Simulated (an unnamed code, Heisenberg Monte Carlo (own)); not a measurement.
**CrPbO3: the spin model worked by hand**

The couplings of CrPbO3 come from one DFT run. What ordering temperature do they give in mean field, and can the program's values be reproduced by hand?

Method: PBEsol with U = 3.5 eV on Cr d; plane-wave spin-polarised DFT, collinear, PAW, exchange couplings from one run's states; PAW set soft_1, in the unnamed code.

In doubt: couplings from runs with rigid moments are approximate, which bears on exchange couplings and what follows from them.

## Step 1: The starting structure

Symmetry: Pm-3m, No. 221, cubic system. The conventional cell has a = 4.011 Å, b = 4.011 Å, c = 4.011 Å, α = 90.00°, β = 90.00°, γ = 90.00°. Cr has 6 O at 2.01 Å nearest. Nearest to Pb lie 12 O at 2.84 Å. Nearest to O lie 2 Cr at 2.01 Å. Farther neighbours and most contacts between anions are not listed.

## Step 2: The couplings

Input file input.yaml:

```yaml
crystal:
  lattice:
    - [4.0112, 0.0, 0.0]
    - [0.0, 4.0112, 0.0]
    - [0.0, 0.0, 4.0112]
  atoms:
    - { symbol: Cr, position: [0.0, 0.0, 0.0], spin: 2.2 }
    - { symbol: Pb, position: [0.5, 0.5, 0.5] }
    - { symbol: O, position: [0.0, 0.0, 0.5] }
    - { symbol: O, position: [0.0, 0.5, 0.0] }
    - { symbol: O, position: [0.5, 0.0, 0.0] }
magnetization:
  spin_polarized: true
kpoints:
  mp_grid: { grid: [8, 8, 8] }
  band_path:
    path:
      - [0.0, 0.0, 0.0]
      - [0.0, 0.5, 0.0]
      - [0.5, 0.5, 0.0]
      - [0.0, 0.0, 0.0]
      - [0.5, 0.5, 0.5]
      - [0.0, 0.5, 0.0]
      - [0.5, 0.5, 0.5]
    npoints: 11
hamiltonian:
  xc: pbesol
  hubbard:
    sites: [{ species: Cr, l: d, u_eff: 3.5, starting_ns: occupation_matrices }]
    projectors: ortho-atomic
  pseudopotentials: { kind: paw, paw: { folder: soft_1 }, xc_functional: pbe }
scf:
  occupations: { method: fermi_dirac, width: 0.05 }
  lower_state_search: "off"
output:
  write_bands: true
  eigenstates:
    nscf_kmesh: { grid: [8, 8, 8] }
    top_band: c46
    exchange_couplings: { magnetic: [{ species: Cr }] }
checkpoint:
  read: ground.run
```

On the command line:

```console
$ dft run input.yaml --threads 4 --pin off --max-ram 8192MiB --backend cpu --events-out ev --progress --plain --runs-dir out
```

Numbers of over 12 decimals in the logs are rounded to 6 here.

The log of the run:

```text
[...]
k-point 0 ↑: bands = [... 19 lower, 8.4628, 8.4628, 8.4628, 8.7014, 8.7014, 8.7014, 10.5749, 10.5749, ... 3 higher]
  k-point 1 ↑: bands = [... 19 lower, 8.3927, 8.4248, 8.5906, 8.5906, 8.7893, 8.7893, 10.5760, 11.1035, ... 3 higher]
  k-point 2 ↑: bands = [... 19 lower, 8.3369, 8.4685, 8.7106, 8.7106, 9.1069, 9.1069, 10.5787, 11.8856, ... 3 higher]
  k-point 34 ↓: bands = [... 19 lower, 9.1421, 9.1421, 9.1421, 13.7375, 13.7375, 13.7375, 15.7064, 15.7064, ... 3 higher]
Occupation matrices written to <dir>
[key lines of the parts left out:]
SCF converged after 17 iterations
Magnetization: 2.0003 μB (24.0001 up, 21.9999 down)
Free energy (F): -16785.696962 eV
Fermi energy:    9.568425 eV
```

Wall time 37 s (4 threads of Intel Xeon Platinum 8375C at 2.90GHz (Ice Lake), shared host); peak memory 1.3 GiB.

This run about the ferromagnetic state, at constrained moments, gave the couplings below. The convention is E = −Σ J_ij e_i·e_j over ordered pairs of unit vectors, so every pair counts twice and J > 0 favours parallel moments. The Cr atoms that carry the moments see the same couplings, so one of them stands for all; s is +1 for neighbours whose moment is parallel in this state and −1 for opposed ones.

```csv
distance (Å),neighbours z,s,J (meV)
4.01,6,+1,3.62
5.67,12,+1,2.27
6.95,8,+1,1.45
```

Shells beyond 6.95 Å are left out: from this cut on the running sum stays, over the next shells, within 2.5 % of the sum out to 9.8 Å, so closeness to the program's value is partly built in; the exercise shows the formula.

## Step 3: Mean-field temperature

Replace the neighbours of one spin by their thermal mean, ⟨e_j⟩ = s_j m ẑ. Since each pair enters the energy twice, the spin feels E = −h e_z with h = 2 J₀ m and J₀ = Σ z s J. A classical unit vector in this field has m = L(h/k_BT), and the Langevin function starts as L(x) ≈ x/3. A solution with m ≠ 0 first appears where 2 J₀/(3 k_BT) = 1.

| distance (Å) | z × s × J | term (meV) | running J₀ (meV) | 2 J₀/3k_B (K) |
| --- | --- | --- | --- | --- |
| 4.01 | 6 × (+1) × (3.62) | 21.7 | 21.7 | 168 |
| 5.67 | 12 × (+1) × (2.27) | 27.2 | 49.0 | 379 |
| 6.95 | 8 × (+1) × (1.45) | 11.6 | 60.6 | 469 |

With k_B = 0.08617 meV/K: T = 2 × 60.56 / (3 × 0.08617) = 469 K. The program, summing all shells, gives 469 K.

## Step 4: Spin waves

A small precession e_i ∝ exp(iq·R_i) about the ferromagnet obeys ħω(q) = (2g/μ)[J(0) − J(q)], without damping, with g = 2, μ = 2.005 the moment in Bohr magnetons that a rotation carries, and J(q) = Σ J cos(q·R). At the point X, q = (0.000, 0.500, 0.000) in fractions of the reciprocal vectors:

| distance (Å) | z | Σ cos(q·R) | (z − Σ cos) × J (meV) |
| --- | --- | --- | --- |
| 4.01 | 6 | 2.00 | 14.5 |
| 5.67 | 12 | -4.00 | 36.3 |
| 6.95 | 8 | -8.00 | 23.2 |

The sum is 74 meV, so ħω = 4 × 74 / 2.005 = 148 meV. The program's branch has 149 meV there.

## Step 5: Spin-wave stiffness

For small q, 1 − cos(q·R) ≈ (q·R)²/2, and the mean over directions gives q²R²/6. So ħω = D q² with D = (4/μ) Σ z J R²/6 = 594 meV Å² from the listed shells; the program's fit gives 601 meV Å². The two agree.

## Step 6: Energies of other orders

The energy of a collinear order is −Σ z s J a spin, with the signs s of that order. Summed by program over every pair out to 9.8 Å, against the free energies of self-consistent runs at a smearing of 0.05 eV (meV a magnetic atom, above «ferro +»; q in fractions of the reciprocal vectors of the smallest cell):

| typed order | from the couplings | self-consistent | largest moment (μB) |
| --- | --- | --- | --- |
| antiferro q=(0,1/2,1/2) +− | 66.8 | 76.2 | 2.20 |
| antiferro q=(0,0,1/2) +− | 74.9 | 76.3 | 2.19 |
| antiferro q=(1/2,1/2,1/2) +− | 69.0 | 103 | 2.21 |

## Step 7: What came out

```yaml
j0_from_the_table: 60.6 meV
mean_field_temperature_by_hand: 469 K
mean_field_temperature_of_the_program: 469 K
magnon_at_x_by_hand_and_by_the_program: 148 and 149 meV
spin_wave_stiffness_by_hand_and_by_the_program: 594 and 601 meV Å²
```

In words: The table gives J₀ = 60.6 meV and a mean-field temperature of 469 K, 0.047 % from the program's value. Summed by distance, the neighbours at 5.67 Å support the order most, with 27.2 meV. The couplings miss the energies of the other orders by up to 33 %; leaving out the last 1 Å of pairs moves the sums by up to 2.25 meV. Fluctuations lower the estimate: 392 K by Tyablikov, 377 K by Monte Carlo (own code), smoothed heat-capacity peak and 418 K by its susceptibility peak, against 469 K in mean field. The measured 200 K (Neel temperature; “Unraveling structural, electronic, and magnetic ambiguities in Pb1-deltaCrO3 with an insulating charge-transfer band structure” (2024, arxiv:2410.11649)) is not set against the computed temperatures: the state computed is of another kind than the measured one, or its couplings lead away from it.

What this leaves open: In sibling runs with other settings (the kind of rotation, the Hubbard U and strain; 1 of 12 at rigid moments) the mean-field temperature, where this order stays the lowest by its couplings, runs from 86.8 to 473 K. This exercise is set only for crystals whose listed pairs give the program's mean-field value within 4 %, so that agreement is no test of the method. Temperatures are for classical spins of fixed length. The cell is a database entry; whether it is the phase that this substance takes at low temperature was not checked, so the results belong to this structure alone. The program's own search for lower states was off in the run that this rests on. This state has no gap, for one spin at least. Whether the real crystal is a metal was not checked: correlation or a distortion that this level or cell lacks can open a gap in such compounds, and a U can create order in a metal.

[Logs and program files are shortened in this print: banners, set-up blocks, solver, clock and traceback lines can be left out without a mark of their own.]

[Logs are printed without paths, hosts, clocks, repeated set-up lines and the standing remarks that a program may print on its own settings, such as how far it seeks lower states.]

[Hosts, paths, dates, database ids (printed as entryN), source tags and the programs' standing remarks are cut or masked in the printed files.]

[Where a cell is said to come from a database of computed structures, the database is the Materials Project.]
